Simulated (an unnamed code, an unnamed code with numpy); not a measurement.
# GaN: band edges against volume, part 3 of 3

Wanted: the band edges of GaN over a range of volumes. The cell was relaxed beforehand at this level; its volume lies 3.4 % under that of the starting entry.

unnamed code; DFT LDA, scalar-relativistic, plane waves, PAW.

So far, gap on the ground-state mesh (eV): step 2 (tighter thresholds) 1.96; step 3 (another volume, V/V0 1.06) 1.58; step 5 (curvature at the band edges, V/V0 1.06) 1.58; step 8 (curvature at the band edges, V/V0 1.03) 1.76; step 11 (curvature at the band edges, V/V0 0.97) 2.15.

**14. Curvature at the band edges, V/V0 0.94**

input.yaml reads:

```yaml
crystal:
  lattice:
    - [0.0, 2.1822247876, 2.1822247876]
    - [2.1822247876, 0.0, 2.1822247876]
    - [2.1822247876, 2.1822247876, 0.0]
  atoms:
    - { symbol: Ga, position: [0.0, 0.0, 0.0] }
    - { symbol: "N", position: [0.25, 0.25, 0.25] }
kpoints:
  mp_grid: { grid: [10, 10, 10] }
hamiltonian:
  xc: lda
scf:
  occupations: { method: gaussian, width: 0.01 }
  n_extra_bands: 8
output:
  eigenvalues: true
  eigenstates:
    kpoints:
      - [0.0, 0.0, 0.0]
      - [0.0, 0.002778495, 0.002778495]
      - [0.002778495, 0.0, 0.002778495]
      - [0.002778495, 0.002778495, 0.0]
      - [0.001964693, 0.001964693, 0.003929385]
      - [-0.001964693, 0.001964693, 0.0]
      - [0.001964693, 0.003929385, 0.001964693]
      - [-0.001964693, 0.0, 0.001964693]
      [... 151 more points cut here ...]
checkpoint:
  read: start.run
  write: ck
  compress: false
  write_wavefunctions: false
  write_every: 100000
```

Launch:

```bash
$ dft run input.yaml --threads 4 --pin off --max-ram 8192MiB --backend cpu --events-out ev --progress --plain --runs-dir out
```

Numbers of over 12 decimals in the logs are rounded to 6 here.

The log of the run:

```text
[...]
Crystal: 2 atoms, lattice volume = 20.784 Å³
Basis set: ecut = 420 eV, 411 PW (Γ)
Bands: 17, of which v1, the nominal top of the filled ones, is band 9 counted from 1 (8 counted from 0)
Symmetry: 24 space group operations
[...]
k-points: 47 of 1000 (time reversal used)
[...]
--- Band table (eV; the first three rows and the last of 47) ---
  k-point 0: bands = [... 5 lower, -2.4818, 10.8269, 10.8269, 10.8269, 13.1850, 21.5501, 21.5501, 21.5501, ... 4 higher]
  k-point 1: bands = [... 5 lower, -2.4838, 9.7610, 10.7048, 10.7048, 13.9587, 21.0476, 21.7336, 21.7336, ... 4 higher]
  k-point 2: bands = [... 5 lower, -2.4828, 7.8206, 10.4043, 10.4043, 15.0287, 20.2521, 22.0153, 22.0153, ... 4 higher]
  k-point 46: bands = [... 5 lower, -0.2585, 4.5988, 6.7229, 6.7607, 16.7355, 19.7663, 22.2021, 22.2855, ... 4 higher]
[key lines of the parts left out:]
SCF converged after 6 iterations
Free energy (F): -4082.027298 eV
Fermi energy:    12.005964 eV
```

Wall time 0.77 s (4 threads of Intel Xeon 6975P-C (Granite Rapids), shared host); peak memory 0.34 GiB; 2.5 s of CPU time.

Principal masses from central differences at 0.008 and 0.03 1/Å; none where several bands meet, where no mass tensor could be fitted or where the gap at the point is too small for a parabola. Band extrema:

| band | point | k1 | k2 | k3 | valleys in the zone | degeneracy | E - E_VBM (eV) | direct gap there (eV) | m1 (m_e) | m2 (m_e) | m3 (m_e) | DOS mass of one valley (m_e) | conductivity mass (m_e) | non-parabolicity (1/eV) |
| --- | --- | --- | --- | --- | --- | --- | --- | --- | --- | --- | --- | --- | --- | --- |
| conduction | Γ | 0 | 0 | 0 | 1 | 1 | 2.358 | 2.358 | 0.208 | 0.208 | 0.208 | 0.208 | 0.208 | - |
| conduction | X | 0 | -0.5 | -0.5 | 3 | 1 | 3.285 | 6.376 | 0.316 | 0.316 | 0.767 | 0.424 | 0.393 | - |
| valence | Γ | 0 | 0 | 0 | 1 | 3 | 0 | 2.358 | - | - | - | - | - | - |

At V/V0 = 0.94 the gap is 2.36 eV, from Γ to Γ, against 2.15 eV (Γ to Γ) at 0.97.

**15. Another volume, V/V0 0.9**

The next volume of the series.

The cell differs from the one that the last finished run ended in (a 3.086 → 3.042 Å, b 3.086 → 3.042 Å, c 3.086 → 3.042 Å).

input.yaml reads:

```yaml
crystal:
  lattice:
    - [0.0, 2.1508215036, 2.1508215036]
    - [2.1508215036, 0.0, 2.1508215036]
    - [2.1508215036, 2.1508215036, 0.0]
  atoms:
    - { symbol: Ga, position: [0.0, 0.0, 0.0] }
    - { symbol: "N", position: [0.25, 0.25, 0.25] }
kpoints:
  mp_grid: { grid: [10, 10, 10] }
hamiltonian:
  xc: lda
scf:
  occupations: { method: gaussian, width: 0.02 }
output:
  forces: true
  stress: true
  eigenvalues: true
```

The log of the run:

```text
[...]
Crystal: 2 atoms, lattice volume = 19.900 Å³
Basis set: ecut = 420 eV, 387 PW (Γ)
Bands: 13, of which v1, the nominal top of the filled ones, is band 9 counted from 1 (8 counted from 0)
Symmetry: 24 space group operations
[...]
k-points: 47 of 1000 (time reversal used)
[...]
--- Band table (eV; the first three rows and the last of 47) ---
  k-point 0: bands = [... 5 lower, -1.7702, 11.5798, 11.5798, 11.5798, 14.2176, 22.5784, 22.5784, 22.5784]
  k-point 1: bands = [... 5 lower, -1.7725, 10.5190, 11.4503, 11.4503, 14.9665, 22.0743, 22.7715, 22.7715]
  k-point 2: bands = [... 5 lower, -1.7717, 8.5237, 11.1326, 11.1326, 16.0424, 21.2649, 23.0597, 23.0597]
  k-point 46: bands = [... 5 lower, 0.5073, 5.1580, 7.2303, 7.3055, 17.5634, 20.9292, 23.2615, 23.3112]
[key lines of the parts left out:]
SCF converged after 6 iterations
Free energy (F): -4081.915071 eV
Fermi energy:    12.898794 eV
P = ⅓ Tr σ = 26.7810 GPa (267.810 kbar)
```

Run time: 0.31 s. Hardware: 4 threads; peak memory 0.34 GiB.

The run ends at a pressure of 26.78 GPa.

**16. Band mesh and path, band mesh 20×20×20, V/V0 0.9**

input.yaml, the sections that differ from step 15:

```yaml
kpoints:
  mp_grid: { grid: [10, 10, 10] }
  band_path:
    path:
      - [[0.0, 0.0, 0.0], [-0.5, -0.5, 0.0], [-0.375, -0.375, 0.25]]
      - [[-0.375, 0.0, 0.375], [0.0, 0.0, 0.0], [0.0, 0.0, 0.5], [-0.5, -0.25, 0.25], [-0.5, -0.5, 0.0]]
    npoints: 8
scf:
  occupations: { method: gaussian, width: 0.01 }
  n_extra_bands: 8
output:
  eigenvalues: true
  boltztrap: { nscf_kmesh: [20, 20, 20] }
checkpoint:
  read: start.run
  write: ck
  compress: false
  write_wavefunctions: false
  write_every: 100000
# crystal, hamiltonian: as in step 15
```

The log of the run:

```text
[...]
Crystal: 2 atoms, lattice volume = 19.900 Å³
Basis set: ecut = 420 eV, 387 PW (Γ)
Bands: 17, of which v1, the nominal top of the filled ones, is band 9 counted from 1 (8 counted from 0)
Symmetry: 24 space group operations
[...]
k-points: 47 of 1000 (time reversal used)
[...]
--- Band table (eV; the first three rows and the last of 47) ---
  k-point 0: bands = [... 5 lower, -1.7702, 11.5798, 11.5798, 11.5798, 14.2177, 22.5784, 22.5784, 22.5784, ... 4 higher]
  k-point 1: bands = [... 5 lower, -1.7725, 10.5191, 11.4503, 11.4503, 14.9665, 22.0743, 22.7715, 22.7715, ... 4 higher]
  k-point 2: bands = [... 5 lower, -1.7717, 8.5237, 11.1326, 11.1326, 16.0424, 21.2649, 23.0597, 23.0597, ... 4 higher]
  k-point 46: bands = [... 5 lower, 0.5074, 5.1580, 7.2303, 7.3055, 17.5634, 20.9292, 23.2616, 23.3113, ... 4 higher]
[key lines of the parts left out:]
SCF converged after 6 iterations
Free energy (F): -4081.915071 eV
Fermi energy:    12.898756 eV
```

It took 1.1 s on 4 threads; peak memory 0.36 GiB.

**17. Effective masses, V/V0 0.9**

input.yaml, the sections that differ from step 16:

```yaml
kpoints:
  mp_grid: { grid: [10, 10, 10] }
output:
  eigenvalues: true
  eigenstates:
    kpoints:
      - [0.0, 0.0, 0.0]
      - [0.0, 0.002738511, 0.002738511]
      - [0.002738511, 0.0, 0.002738511]
      - [0.002738511, 0.002738511, 0.0]
      - [0.00193642, 0.00193642, 0.003872839]
      - [-0.00193642, 0.00193642, 0.0]
      - [0.00193642, 0.003872839, 0.00193642]
      - [-0.00193642, 0.0, 0.00193642]
      [... 151 more points cut here ...]
# crystal, hamiltonian, scf, checkpoint: as in step 16
```

The log of the run:

```text
[...]
Crystal: 2 atoms, lattice volume = 19.900 Å³
Basis set: ecut = 420 eV, 387 PW (Γ)
Bands: 17, of which v1, the nominal top of the filled ones, is band 9 counted from 1 (8 counted from 0)
Symmetry: 24 space group operations
[...]
k-points: 47 of 1000 (time reversal used)
[...]
--- Band table (eV; the first three rows and the last of 47) ---
  k-point 0: bands = [... 5 lower, -1.7702, 11.5798, 11.5798, 11.5798, 14.2177, 22.5784, 22.5784, 22.5784, ... 4 higher]
  k-point 1: bands = [... 5 lower, -1.7725, 10.5191, 11.4503, 11.4503, 14.9665, 22.0743, 22.7715, 22.7715, ... 4 higher]
  k-point 2: bands = [... 5 lower, -1.7717, 8.5237, 11.1326, 11.1326, 16.0424, 21.2649, 23.0597, 23.0597, ... 4 higher]
  k-point 46: bands = [... 5 lower, 0.5074, 5.1580, 7.2303, 7.3055, 17.5634, 20.9292, 23.2616, 23.3113, ... 4 higher]
[key lines of the parts left out:]
SCF converged after 6 iterations
Free energy (F): -4081.915071 eV
Fermi energy:    12.898756 eV
```

The job ended after 0.75 s (4 threads; peak memory 0.34 GiB; 2.4 s of CPU time).

At V/V0 = 0.9 the gap is 2.64 eV, from Γ to Γ, against 2.36 eV (Γ to Γ) at 0.94.

**18. Another volume, V/V0 0.85**

The next volume of the series.

The cell differs from the one that the last finished run ended in (a 3.042 → 2.984 Å, b 3.042 → 2.984 Å, c 3.042 → 2.984 Å).

input.yaml reads:

```yaml
crystal:
  lattice:
    - [0.0, 2.1102302384, 2.1102302384]
    - [2.1102302384, 0.0, 2.1102302384]
    - [2.1102302384, 2.1102302384, 0.0]
  atoms:
    - { symbol: Ga, position: [0.0, 0.0, 0.0] }
    - { symbol: "N", position: [0.25, 0.25, 0.25] }
kpoints:
  mp_grid: { grid: [10, 10, 10] }
hamiltonian:
  xc: lda
scf:
  occupations: { method: gaussian, width: 0.02 }
output:
  forces: true
  stress: true
  eigenvalues: true
```

The log of the run:

```text
[...]
Crystal: 2 atoms, lattice volume = 18.794 Å³
Basis set: ecut = 420 eV, 339 PW (Γ)
Bands: 13, of which v1, the nominal top of the filled ones, is band 9 counted from 1 (8 counted from 0)
Symmetry: 24 space group operations
[...]
k-points: 47 of 1000 (time reversal used)
[...]
--- Band table (eV; the first three rows and the last of 47) ---
  k-point 0: bands = [... 5 lower, -0.8045, 12.6252, 12.6252, 12.6252, 15.6265, 23.9871, 23.9871, 23.9871]
  k-point 1: bands = [... 5 lower, -0.8075, 11.5661, 12.4855, 12.4855, 16.3465, 23.4801, 24.1936, 24.1936]
  k-point 2: bands = [... 5 lower, -0.8069, 9.4981, 12.1437, 12.1437, 17.4287, 22.6492, 24.4899, 24.4899]
  k-point 46: bands = [... 5 lower, 1.5603, 5.9327, 7.9317, 8.0659, 18.7028, 22.5051, 24.6203, 24.8271]
[key lines of the parts left out:]
SCF converged after 6 iterations
Free energy (F): -4081.664787 eV
Fermi energy:    14.125935 eV
P = ⅓ Tr σ = 46.6739 GPa (466.739 kbar)
```

Run time: 0.3 s. Hardware: 4 threads; peak memory 0.34 GiB; 0.77 s of CPU time.

The run ends at a pressure of 46.67 GPa.

**19. Bands over the whole zone, band mesh 20×20×20, V/V0 0.85**

input.yaml, the sections that differ from step 18:

```yaml
kpoints:
  mp_grid: { grid: [10, 10, 10] }
  band_path:
    path:
      - [[0.0, 0.0, 0.0], [-0.5, -0.5, 0.0], [-0.375, -0.375, 0.25]]
      - [[-0.375, 0.0, 0.375], [0.0, 0.0, 0.0], [0.0, 0.0, 0.5], [-0.5, -0.25, 0.25], [-0.5, -0.5, 0.0]]
    npoints: 8
scf:
  occupations: { method: gaussian, width: 0.01 }
  n_extra_bands: 8
output:
  eigenvalues: true
  boltztrap: { nscf_kmesh: [20, 20, 20] }
checkpoint:
  read: start.run
  write: ck
  compress: false
  write_wavefunctions: false
  write_every: 100000
# crystal, hamiltonian: as in step 18
```

The log of the run:

```text
[...]
Crystal: 2 atoms, lattice volume = 18.794 Å³
Basis set: ecut = 420 eV, 339 PW (Γ)
Bands: 17, of which v1, the nominal top of the filled ones, is band 9 counted from 1 (8 counted from 0)
Symmetry: 24 space group operations
[...]
k-points: 47 of 1000 (time reversal used)
[...]
--- Band table (eV; the first three rows and the last of 47) ---
  k-point 0: bands = [... 5 lower, -0.8048, 12.6252, 12.6252, 12.6252, 15.6265, 23.9871, 23.9871, 23.9871, ... 4 higher]
  k-point 1: bands = [... 5 lower, -0.8077, 11.5660, 12.4854, 12.4854, 16.3465, 23.4801, 24.1935, 24.1935, ... 4 higher]
  k-point 2: bands = [... 5 lower, -0.8072, 9.4980, 12.1436, 12.1436, 17.4286, 22.6492, 24.4899, 24.4899, ... 4 higher]
  k-point 46: bands = [... 5 lower, 1.5601, 5.9326, 7.9317, 8.0659, 18.7028, 22.5050, 24.6203, 24.8271, ... 4 higher]
[key lines of the parts left out:]
SCF converged after 6 iterations
Free energy (F): -4081.664787 eV
Fermi energy:    14.125834 eV
```

Wall time 1 s (4 threads); peak memory 0.34 GiB.

Electronic bands along the path, in eV, zero at the Fermi level of the run; v1 is the highest filled band, c1 the lowest empty one:

| point | v3 | v2 | v1 | c1 | c2 |
| --- | --- | --- | --- | --- | --- |
| Γ | -1.50 | -1.50 | -1.50 | 1.50 | 9.86 |
| halfway | -4.97 | -3.43 | -3.43 | 3.67 | 7.10 |
| X | -8.59 | -5.02 | -5.02 | 1.80 | 6.05 |
| halfway | -8.50 | -5.84 | -4.84 | 2.48 | 6.66 |
| U | -8.37 | -6.96 | -4.33 | 3.67 | 7.76 |
| jump to K | -8.37 | -6.96 | -4.33 | 3.67 | 7.76 |
| halfway | -6.08 | -4.20 | -2.20 | 4.93 | 8.09 |
| Γ | -1.50 | -1.50 | -1.50 | 1.50 | 9.86 |
| halfway | -5.77 | -2.18 | -2.18 | 3.73 | 8.23 |
| L | -10.07 | -2.76 | -2.76 | 4.41 | 8.03 |
| halfway | -9.27 | -5.14 | -3.81 | 5.78 | 6.57 |
| W | -8.13 | -6.30 | -6.18 | 4.99 | 8.81 |
| halfway | -8.40 | -5.71 | -5.58 | 3.20 | 7.18 |
| X | -8.59 | -5.02 | -5.02 | 1.80 | 6.05 |

The electronic bands as a text plot (rows in eV, shown from -9.5 to 6.0 only):

```
    5.7 |            +      ++++                     ++
    5.1 |                       +                   +  +++++
    4.4 |                  +                 +++++++        +
    3.8 |    +++          +      ++         +
    3.1 |       ++       +         ++      +                 +
    2.5 |  ++     +    ++                ++                   ++
    1.8 | +        ++++              +  +                       +
    1.2 |+                            ++
    0.5 |
   -0.1 |
   -0.8 |
   -1.4 |**                        ********
   -2.1 | ***                   ******  *  **
   -2.7 |  ***                **             ********
   -3.3 |     **            **   ****    **         **
   -4.0 |    *  **         *    *                     *
   -4.6 |         ***  ****      **        *         * *
   -5.3 |     **     **       **                      * *    ****
   -5.9 |       **     **   **  *           *          * *****
   -6.6 |                * *                            ***
   -7.2 |         *       *   **             **
   -7.9 |          **       **                           ***
   -8.5 |            *******                   *        *   *****
   -9.2 |                                             **
         Γ           X  U|K            Γ         L        W     X
```

On this path the gap is direct, 3.00 eV, with the valence top at Γ and the conduction bottom at Γ.

**20. Curvature at the band edges, V/V0 0.85**

input.yaml, the sections that differ from step 19:

```yaml
kpoints:
  mp_grid: { grid: [10, 10, 10] }
output:
  eigenvalues: true
  eigenstates:
    kpoints:
      - [0.0, 0.0, 0.0]
      - [0.0, 0.002686829, 0.002686829]
      - [0.002686829, 0.0, 0.002686829]
      - [0.002686829, 0.002686829, 0.0]
      - [0.001899875, 0.001899875, 0.003799749]
      - [-0.001899875, 0.001899875, 0.0]
      - [0.001899875, 0.003799749, 0.001899875]
      - [-0.001899875, 0.0, 0.001899875]
      [... 151 more points cut here ...]
# crystal, hamiltonian, scf, checkpoint: as in step 19
```

The log of the run:

```text
[...]
Crystal: 2 atoms, lattice volume = 18.794 Å³
Basis set: ecut = 420 eV, 339 PW (Γ)
Bands: 17, of which v1, the nominal top of the filled ones, is band 9 counted from 1 (8 counted from 0)
Symmetry: 24 space group operations
[...]
k-points: 47 of 1000 (time reversal used)
[...]
--- Band table (eV; the first three rows and the last of 47) ---
  k-point 0: bands = [... 5 lower, -0.8048, 12.6252, 12.6252, 12.6252, 15.6265, 23.9871, 23.9871, 23.9871, ... 4 higher]
  k-point 1: bands = [... 5 lower, -0.8077, 11.5660, 12.4854, 12.4854, 16.3465, 23.4801, 24.1935, 24.1935, ... 4 higher]
  k-point 2: bands = [... 5 lower, -0.8072, 9.4980, 12.1436, 12.1436, 17.4286, 22.6492, 24.4899, 24.4899, ... 4 higher]
  k-point 46: bands = [... 5 lower, 1.5601, 5.9326, 7.9317, 8.0659, 18.7028, 22.5050, 24.6203, 24.8271, ... 4 higher]
[key lines of the parts left out:]
SCF converged after 6 iterations
Free energy (F): -4081.664787 eV
Fermi energy:    14.125834 eV
```

It took 0.72 s on 4 threads; peak memory 0.34 GiB.

At V/V0 = 0.85 the gap is 3.00 eV, from Γ to Γ, against 2.64 eV (Γ to Γ) at 0.9.

**21. The series**

This step: DFT LDA, scalar-relativistic, plane waves, PAW (unnamed code with numpy post-processing).

Series, by row:

| V/V0 | pressure (GPa) | gap (eV) | VBM | CBM | electron conductivity mass (m_e) | hole conductivity mass (m_e) |
| --- | --- | --- | --- | --- | --- | --- |
| 1.06 | -10.38 | 1.578 | Γ | Γ | 0.147 | 0.951 |
| 1.03 | -5.61 | 1.765 | Γ | Γ | 0.162 | 0.94 |
| 0.97 | 6.58 | 2.154 | Γ | Γ | 0.192 | 0.914 |
| 0.94 | 14.32 | 2.358 | Γ | Γ | 0.208 | 0.903 |
| 0.9 | 26.78 | 2.638 | Γ | Γ | 0.229 | 0.865 |
| 0.85 | 46.67 | 3.001 | Γ | Γ | 0.257 | 0.846 |

Table of gap by pressure:

| pressure (GPa) | gap (eV) |
| --- | --- |
| -10.4 | 1.58 |
| -5.6 | 1.76 |
| 6.6 | 2.15 |
| 14.3 | 2.36 |
| 26.8 | 2.64 |
| 46.7 | 3.00 |

**22. Outcome**

```
V/V0, first and last                             : 1.06 and 0.85
pressure (GPa), first and last                   : -10.38 and 46.67
gap (eV), first and last                         : 1.578 and 3.001
electron conductivity mass (m_e), first and last : 0.147 and 0.257
hole conductivity mass (m_e), first and last     : 0.951 and 0.846
```

In words: A parabola through the 4 points from -10.4 to 14.3 GPa with the conduction minimum at Γ gives a gap of 1.96 eV and a slope of 33 meV/GPa at zero pressure. The gap opens with pressure over the whole range. A real crystal may change phase within this range. Semilocal functionals usually give gaps that are too small, and light masses that are too light along with them. Spin–orbit coupling is left out, which can shift and split bands of the heavier elements.

[Launcher and loader lines and one remark on files are left out of these logs.]

[Logs are printed without paths, hosts, clocks, repeated set-up lines and the standing remarks that a program may print on its own settings, such as how far it seeks lower states.]

[Hosts, paths, dates, database ids (printed as entryN), source tags and the programs' standing remarks are cut or masked in the printed files.]
